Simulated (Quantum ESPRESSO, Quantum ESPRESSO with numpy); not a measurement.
# Band extrema and thermoelectric coefficients of BaO2, part 7 of 7

Wanted: the gap, valleys, effective masses and constant-relaxation-time transport of BaO2.

Quantum ESPRESSO 7.5; DFT LDA, scalar-relativistic, plane waves, GBRV ultrasoft pseudopotentials.

So far. Step 6 (Bands along a path): On this path the gap is indirect, 1.66 eV, with the valence top at T and the conduction bottom at Γ. The least direct gap is 1.83 eV. Step 7 (Effective masses): The refined gap is 1.656 eV, within a few meV of the value on the ground-state mesh. Spin–orbit coupling is left out, and with these heavy atoms it can move the edges and change the masses.

### Step 8. Transport from the interpolated bands

The bands are interpolated by star functions and summed on a fine mesh. With rigid bands and one relaxation time τ, the Seebeck coefficient is free of τ and the conductivities scale with it.

This step: DFT LDA, scalar-relativistic, plane waves, GBRV ultrasoft pseudopotentials (Quantum ESPRESSO with numpy post-processing).

Numbers from this step:

```
hole density-of-states mass at 300 K     : 1.68 m_e, all valleys
electron density-of-states mass at 300 K : 0.607 m_e, all valleys; rough where light
gap used                                 : 1.656 eV
```

Rigid bands, constant relaxation time; rows that the mesh does not resolve are left out. Transport, by row, the first 40 of 48 rows:

| T (K) | doping (cm^-3, + holes) | mu - E_VBM (eV) | S x (uV/K) | S y (uV/K) | S z (uV/K) | sigma/tau x (1/(Ω m s)) | sigma/tau y (1/(Ω m s)) | sigma/tau z (1/(Ω m s)) | kappa_e/tau x (W/(m K s)) | kappa_e/tau y (W/(m K s)) | kappa_e/tau z (W/(m K s)) | S² sigma/tau x (W/(m K² s)) | S² sigma/tau y (W/(m K² s)) | S² sigma/tau z (W/(m K² s)) | R_H, B along z (cm³/C) | Lorenz number (1e-8 V²/K²) | conductivity mass (m_e) | minority/majority carriers | mean S with tau ~ 1/DOS (uV/K) |
| --- | --- | --- | --- | --- | --- | --- | --- | --- | --- | --- | --- | --- | --- | --- | --- | --- | --- | --- | --- |
| 300 | -1.00e21 | 2.078 | -32.9 | -25.2 | -34.7 | 4.38e19 | 9.63e18 | 7.59e19 | 3.13e14 | 6.97e13 | 5.44e14 | 4.73e10 | 6.12e9 | 9.16e10 | -0.00622 | 2.39 | 0.654 | 6.90e-37 | -23.6 |
| 300 | -3.00e20 | 1.898 | -59.1 | -30 | -61.4 | 1.39e19 | 4.94e18 | 2.32e19 | 1.06e14 | 3.49e13 | 1.78e14 | 4.84e10 | 4.44e9 | 8.75e10 | -0.0207 | 2.52 | 0.603 | 2.40e-33 | -2.4 |
| 300 | -1.00e20 | 1.778 | -84.6 | -71.5 | -84.7 | 4.74e18 | 2.31e18 | 7.87e18 | 3.29e13 | 1.44e13 | 5.47e13 | 3.39e10 | 1.18e10 | 5.64e10 | -0.0624 | 2.28 | 0.567 | 7.30e-31 | -50.3 |
| 300 | -3.00e19 | 1.702 | -154.3 | -147.1 | -154.9 | 1.44e18 | 7.56e17 | 2.38e18 | 8.90e12 | 4.25e12 | 1.47e13 | 3.43e10 | 1.64e10 | 5.71e10 | -0.208 | 2.03 | 0.554 | 4.70e-29 | -116.1 |
| 300 | -1.00e19 | 1.659 | -237 | -231.9 | -237.8 | 4.81e17 | 2.56e17 | 7.92e17 | 2.82e12 | 1.37e12 | 4.65e12 | 2.70e10 | 1.37e10 | 4.48e10 | -0.624 | 1.93 | 0.553 | 7.50e-28 | -194.1 |
| 300 | -3.00e18 | 1.622 | -336.2 | -331.8 | -337.1 | 1.44e17 | 7.69e16 | 2.37e17 | 8.26e11 | 4.04e11 | 1.36e12 | 1.63e10 | 8.46e9 | 2.69e10 | -2.08 | 1.89 | 0.553 | 1.00e-26 | -291.1 |
| 300 | -1.00e18 | 1.592 | -429.5 | -425.4 | -430.5 | 4.81e16 | 2.56e16 | 7.90e16 | 2.73e11 | 1.34e11 | 4.50e11 | 8.87e9 | 4.64e9 | 1.46e10 | -6.26 | 1.87 | 0.554 | 9.70e-26 | -383.8 |
| 300 | -1.00e17 | 1.532 | -627.3 | -623.3 | -628.3 | 4.81e15 | 2.56e15 | 7.90e15 | 2.73e10 | 1.34e10 | 4.49e10 | 1.89e9 | 9.96e8 | 3.12e9 | -62.6 | 1.87 | 0.554 | 1.00e-23 | -581.3 |
| 300 | 1.00e17 | 0.163 | 750.7 | 784 | 775.2 | 4.18e15 | 2.75e15 | 3.20e14 | 2.19e10 | 1.95e10 | 2.55e9 | 2.36e9 | 1.69e9 | 1.92e8 | 61.7 | 2.02 | 1.17 | 1.00e-23 | 690.9 |
| 300 | 1.00e18 | 0.1034 | 552.5 | 585.8 | 577.1 | 4.18e16 | 2.75e16 | 3.20e15 | 2.19e11 | 1.95e11 | 2.55e10 | 1.27e10 | 9.43e9 | 1.06e9 | 6.17 | 2.02 | 1.17 | 1.00e-25 | 492.7 |
| 300 | 3.00e18 | 0.0747 | 458.2 | 491.7 | 483 | 1.25e17 | 8.24e16 | 9.57e15 | 6.56e11 | 5.87e11 | 7.67e10 | 2.62e10 | 1.99e10 | 2.23e9 | 2.06 | 2.03 | 1.17 | 1.10e-26 | 398.5 |
| 300 | 1.00e19 | 0.0426 | 355.9 | 389.6 | 381.4 | 4.13e17 | 2.74e17 | 3.17e16 | 2.18e12 | 1.96e12 | 2.57e11 | 5.23e10 | 4.17e10 | 4.62e9 | 0.617 | 2.04 | 1.18 | 9.50e-28 | 296.4 |
| 300 | 3.00e19 | 0.0115 | 265.3 | 299.6 | 292.7 | 1.21e18 | 8.22e17 | 9.40e16 | 6.52e12 | 5.93e12 | 7.81e11 | 8.51e10 | 7.37e10 | 8.05e9 | 0.205 | 2.07 | 1.19 | 9.50e-29 | 206.2 |
| 300 | 1.00e20 | -0.0284 | 174.4 | 210.5 | 208.5 | 3.74e18 | 2.72e18 | 3.02e17 | 2.13e13 | 2.01e13 | 2.70e12 | 1.14e11 | 1.21e11 | 1.31e10 | 0.0613 | 2.17 | 1.25 | 6.10e-30 | 116.2 |
| 300 | 3.00e20 | -0.0764 | 108.9 | 147.3 | 159.7 | 9.39e18 | 8.04e18 | 8.62e17 | 5.85e13 | 6.07e13 | 8.63e12 | 1.11e11 | 1.74e11 | 2.20e10 | 0.0202 | 2.33 | 1.39 | 3.20e-31 | 50.8 |
| 300 | 1.00e21 | -0.1479 | 66.2 | 102.2 | 144 | 2.14e19 | 2.55e19 | 3.11e18 | 1.49e14 | 1.85e14 | 2.95e13 | 9.39e10 | 2.66e11 | 6.45e10 | 0.00593 | 2.42 | 1.69 | 6.00e-33 | 10.3 |
| 600 | -1.00e21 | 2.072 | -64.2 | -45.5 | -65.1 | 4.37e19 | 9.56e18 | 7.59e19 | 5.98e14 | 1.32e14 | 1.03e15 | 1.80e11 | 1.98e10 | 3.22e11 | -0.00617 | 2.27 | 0.655 | 8.90e-19 | -41.2 |
| 600 | -3.00e20 | 1.878 | -111.5 | -70.6 | -114.2 | 1.37e19 | 4.55e18 | 2.32e19 | 1.99e14 | 5.93e13 | 3.39e14 | 1.71e11 | 2.27e10 | 3.02e11 | -0.0208 | 2.4 | 0.612 | 1.30e-16 | -39 |
| 600 | -1.00e20 | 1.756 | -162.4 | -128.9 | -164.3 | 4.68e18 | 2.02e18 | 7.81e18 | 6.68e13 | 2.19e13 | 1.13e14 | 1.24e11 | 3.35e10 | 2.11e11 | -0.0626 | 2.32 | 0.583 | 4.10e-15 | -95.5 |
| 600 | -3.00e19 | 1.663 | -246.1 | -219.5 | -247.7 | 1.42e18 | 6.67e17 | 2.36e18 | 1.90e13 | 6.60e12 | 3.21e13 | 8.60e10 | 3.21e10 | 1.45e11 | -0.209 | 2.17 | 0.571 | 8.20e-14 | -183.4 |
| 600 | -1.00e19 | 1.596 | -334.8 | -310.3 | -336.3 | 4.74e17 | 2.28e17 | 7.86e17 | 6.20e12 | 2.18e12 | 1.05e13 | 5.32e10 | 2.19e10 | 8.89e10 | -0.626 | 2.11 | 0.568 | 8.90e-13 | -272.5 |
| 600 | -3.00e18 | 1.53 | -436.4 | -412.8 | -437.9 | 1.42e17 | 6.89e16 | 2.36e17 | 1.84e12 | 6.53e11 | 3.11e12 | 2.71e10 | 1.17e10 | 4.53e10 | -2.09 | 2.09 | 0.567 | 1.10e-11 | -374.1 |
| 600 | -1.00e18 | 1.472 | -530.4 | -507 | -532 | 4.75e16 | 2.30e16 | 7.87e16 | 6.13e11 | 2.18e11 | 1.03e12 | 1.34e10 | 5.91e9 | 2.23e10 | -6.26 | 2.08 | 0.567 | 9.70e-11 | -468.2 |
| 600 | -1.00e17 | 1.353 | -728.6 | -705.3 | -730.1 | 4.75e15 | 2.30e15 | 7.87e15 | 6.12e10 | 2.17e10 | 1.03e11 | 2.52e9 | 1.15e9 | 4.19e9 | -62.6 | 2.08 | 0.567 | 9.80e-9 | -666.3 |
| 600 | 1.00e17 | 0.3994 | 873.3 | 926.4 | 991 | 2.67e15 | 2.54e15 | 3.54e14 | 2.97e10 | 3.48e10 | 8.19e9 | 2.04e9 | 2.18e9 | 3.48e8 | 62 | 2.18 | 1.52 | 9.80e-9 | 798.1 |
| 600 | 1.00e18 | 0.2803 | 675 | 728 | 792.7 | 2.67e16 | 2.54e16 | 3.54e15 | 2.97e11 | 3.48e11 | 8.19e10 | 1.22e10 | 1.34e10 | 2.22e9 | 6.2 | 2.18 | 1.52 | 9.80e-11 | 599.7 |
| 600 | 3.00e18 | 0.2234 | 580.5 | 633.5 | 698.2 | 8.00e16 | 7.60e16 | 1.06e16 | 8.91e11 | 1.04e12 | 2.46e11 | 2.70e10 | 3.05e10 | 5.18e9 | 2.07 | 2.18 | 1.52 | 1.10e-11 | 505.2 |
| 600 | 1.00e19 | 0.1607 | 477.3 | 530.2 | 595.2 | 2.66e17 | 2.53e17 | 3.54e16 | 2.97e12 | 3.47e12 | 8.17e11 | 6.05e10 | 7.12e10 | 1.26e10 | 0.62 | 2.18 | 1.52 | 9.70e-13 | 402 |
| 600 | 3.00e19 | 0.1028 | 384.2 | 437 | 502.7 | 7.87e17 | 7.59e17 | 1.07e17 | 8.84e12 | 1.04e13 | 2.44e12 | 1.16e11 | 1.45e11 | 2.69e10 | 0.207 | 2.18 | 1.53 | 1.10e-13 | 308.8 |
| 600 | 1.00e20 | 0.037 | 285.8 | 337.7 | 405.7 | 2.52e18 | 2.51e18 | 3.58e17 | 2.89e13 | 3.40e13 | 8.04e12 | 2.06e11 | 2.87e11 | 5.90e10 | 0.0618 | 2.19 | 1.57 | 8.80e-15 | 210.2 |
| 600 | 3.00e20 | -0.029 | 204.8 | 253.8 | 326.4 | 6.87e18 | 7.42e18 | 1.11e18 | 8.19e13 | 9.79e13 | 2.33e13 | 2.88e11 | 4.78e11 | 1.18e11 | 0.0204 | 2.2 | 1.65 | 8.20e-16 | 128.7 |
| 600 | 1.00e21 | -0.1152 | 135.4 | 173.9 | 250.5 | 1.81e19 | 2.36e19 | 4.11e18 | 2.33e14 | 2.91e14 | 7.33e13 | 3.32e11 | 7.14e11 | 2.58e11 | 0.00596 | 2.17 | 1.84 | 4.70e-17 | 63.3 |
| 900 | -1.00e21 | 2.062 | -91.2 | -65 | -92.2 | 4.35e19 | 9.37e18 | 7.55e19 | 8.51e14 | 1.90e14 | 1.47e15 | 3.62e11 | 3.95e10 | 6.42e11 | -0.00609 | 2.17 | 0.658 | 1.60e-12 | -56.7 |
| 900 | -3.00e20 | 1.85 | -154.8 | -109.2 | -157.5 | 1.36e19 | 4.14e18 | 2.31e19 | 2.76e14 | 7.53e13 | 4.71e14 | 3.25e11 | 4.93e10 | 5.72e11 | -0.0209 | 2.24 | 0.622 | 8.30e-11 | -77 |
| 900 | -1.00e20 | 1.715 | -223.1 | -177.3 | -225.9 | 4.61e18 | 1.72e18 | 7.75e18 | 9.58e13 | 2.72e13 | 1.63e14 | 2.29e11 | 5.40e10 | 3.96e11 | -0.0628 | 2.26 | 0.601 | 1.40e-9 | -140.2 |
| 900 | -3.00e19 | 1.6 | -314.5 | -271.4 | -317.2 | 1.39e18 | 5.61e17 | 2.34e18 | 2.87e13 | 8.26e12 | 4.90e13 | 1.38e11 | 4.13e10 | 2.35e11 | -0.209 | 2.23 | 0.591 | 2.10e-8 | -232.8 |
| 900 | -1.00e19 | 1.508 | -405.3 | -363.4 | -408 | 4.65e17 | 1.92e17 | 7.79e17 | 9.55e12 | 2.76e12 | 1.63e13 | 7.65e10 | 2.53e10 | 1.30e11 | -0.628 | 2.21 | 0.589 | 2.00e-7 | -324.1 |
| 900 | -3.00e18 | 1.413 | -507.7 | -466.2 | -510.3 | 1.40e17 | 5.80e16 | 2.34e17 | 2.86e12 | 8.28e11 | 4.88e12 | 3.60e10 | 1.26e10 | 6.09e10 | -2.09 | 2.2 | 0.588 | 2.30e-6 | -426.7 |
| 900 | -1.00e18 | 1.327 | -601.9 | -560.5 | -604.6 | 4.66e16 | 1.94e16 | 7.80e16 | 9.55e11 | 2.78e11 | 1.63e12 | 1.69e10 | 6.09e9 | 2.85e10 | -6.28 | 2.21 | 0.587 | 2.10e-5 | -521 |
| 900 | -1.00e17 | 1.148 | -798 | -753.1 | -802.4 | 4.67e15 | 1.95e15 | 7.81e15 | 1.15e11 | 5.03e10 | 1.68e11 | 2.98e9 | 1.11e9 | 5.03e9 | -62.4 | 2.56 | 0.587 | 0.0021 | -718.9 |

Mean of the diagonal. The Seebeck coefficient by p-type doping:

| p-type doping (cm^-3) | 300 K (μV/K) | 600 K (μV/K) | 900 K (μV/K) |
| --- | --- | --- | --- |
| 1.0e17 | 770 | 930 | 982 |
| 1.0e18 | 572 | 732 | 816 |
| 3.0e18 | 478 | 637 | 722 |
| 1.0e19 | 376 | 534 | 619 |
| 3.0e19 | 286 | 441 | 524 |
| 1.0e20 | 198 | 343 | 422 |
| 3.0e20 | 139 | 262 | 332 |
| 1.0e21 | 104 | 187 | 241 |

The density of states has structure finer than the step of the table below, so its rows give means over 0.2 eV, whole bins alone (the curve runs from -1.5 to 3.14 eV). Peaks (eV: height): -1.08: 3.68, -0.50: 2.90.

Density of states against energy, zero at the valence-band maximum; means over each step:

energy (eV), density of states (states/eV/cell) and a bar:
```
     -1.4       2.26 #####################
     -1.2       2.80 ##########################
     -1.0       3.26 ##############################
     -0.8       2.39 ######################
     -0.6       2.62 ########################
     -0.4       2.34 ######################
     -0.2       1.10 ##########
      0.0       0.08 #
      0.2       0.00 
      0.4       0.00 
      0.6       0.00 
      0.8       0.00 
      1.0       0.00 
      1.2       0.00 
      1.4       0.00 
      1.6       0.00 
      1.8       0.06 #
      2.0       0.19 ##
      2.2       0.25 ##
      2.4       0.28 ###
      2.6       0.36 ###
      2.8       0.56 #####
      3.0       0.80 #######
```

Settings: bands on 12×12×12 points, 1820 star functions (5 a point), sums on 70×70×70; no shift of the gap.

The thermal density-of-states mass of electrons, 0.61 mₑ, agrees with 0.60 mₑ from the curvature and the valley count.

### Step 9. Results

| Item | Value |
| --- | --- |
| gap | 1.656 eV, indirect |
| valence-band maximum | T |
| conduction-band minimum | Γ |
| electron masses (mₑ) | 0.357, 0.583, 1.02 |
| hole masses (mₑ) | 0.462, 1, 6.39 |
| Seebeck coefficient at 300 K, n-type 1e19 cm⁻³ (x, y, z) | -237, -232, -238 µV/K |
| Seebeck coefficient at 300 K, p-type 1e19 cm⁻³ (x, y, z) | 356, 390, 381 µV/K |

In words: BaO2 has an indirect gap of 1.66 eV at this level, from T to Γ, with conductivity masses of 0.55 mₑ (from the curvature) for electrons and 0.90 mₑ for holes. The conduction valley is anisotropic: its heaviest mass is 2.9 times its lightest. At 1e20 cm⁻³ and 300 K the power factor over τ is larger for holes, by a factor of 2.4; equal relaxation times are assumed, which favours heavy bands. Between 1e17 and 1e18 cm⁻³ the Seebeck coefficient of holes falls by 198 µV/K, the (k/e) ln 10 = 198 µV/K a decade of a non-degenerate gas. Semilocal functionals usually give gaps that are too small, and light masses that are too light along with them. Spin–orbit coupling is left out, which can shift and split bands of the heavier elements.

Wall times in the study that this comes from, which may hold more runs than are used here (Quantum ESPRESSO's pw.x, LDA, BaO2, 3 atoms, cutoff 45 Ry), all on 4 MPI ranks of Arm Neoverse V2, shared host:

| run | k-mesh | dense mesh | runs | wall time |
| --- | --- | --- | --- | --- |
| SCF | 6×6×6 | – | 1 | 6.6 s |
| cell relaxation | 8×8×6 | – | 1 | 2.5 min |
| SCF | 8×8×6 | – | 1 | 8.7 s |
| states at fixed density | 12×12×12 | 12×12×12 | 1 | 19 s |
| bands at fixed density | – | – | 2 | 6 to 16 s each |

Each time is that of one step. Some steps read the files of earlier runs, which need not all be listed here.

[Launcher and loader lines and one remark on files are left out of these logs.]

[Logs are printed without paths, hosts, clocks, repeated set-up lines and the standing remarks that a program may print on its own settings, such as how far it seeks lower states.]

[Hosts, paths, dates, database ids (printed as entryN), source tags and the programs' standing remarks are cut or masked in the printed files.]
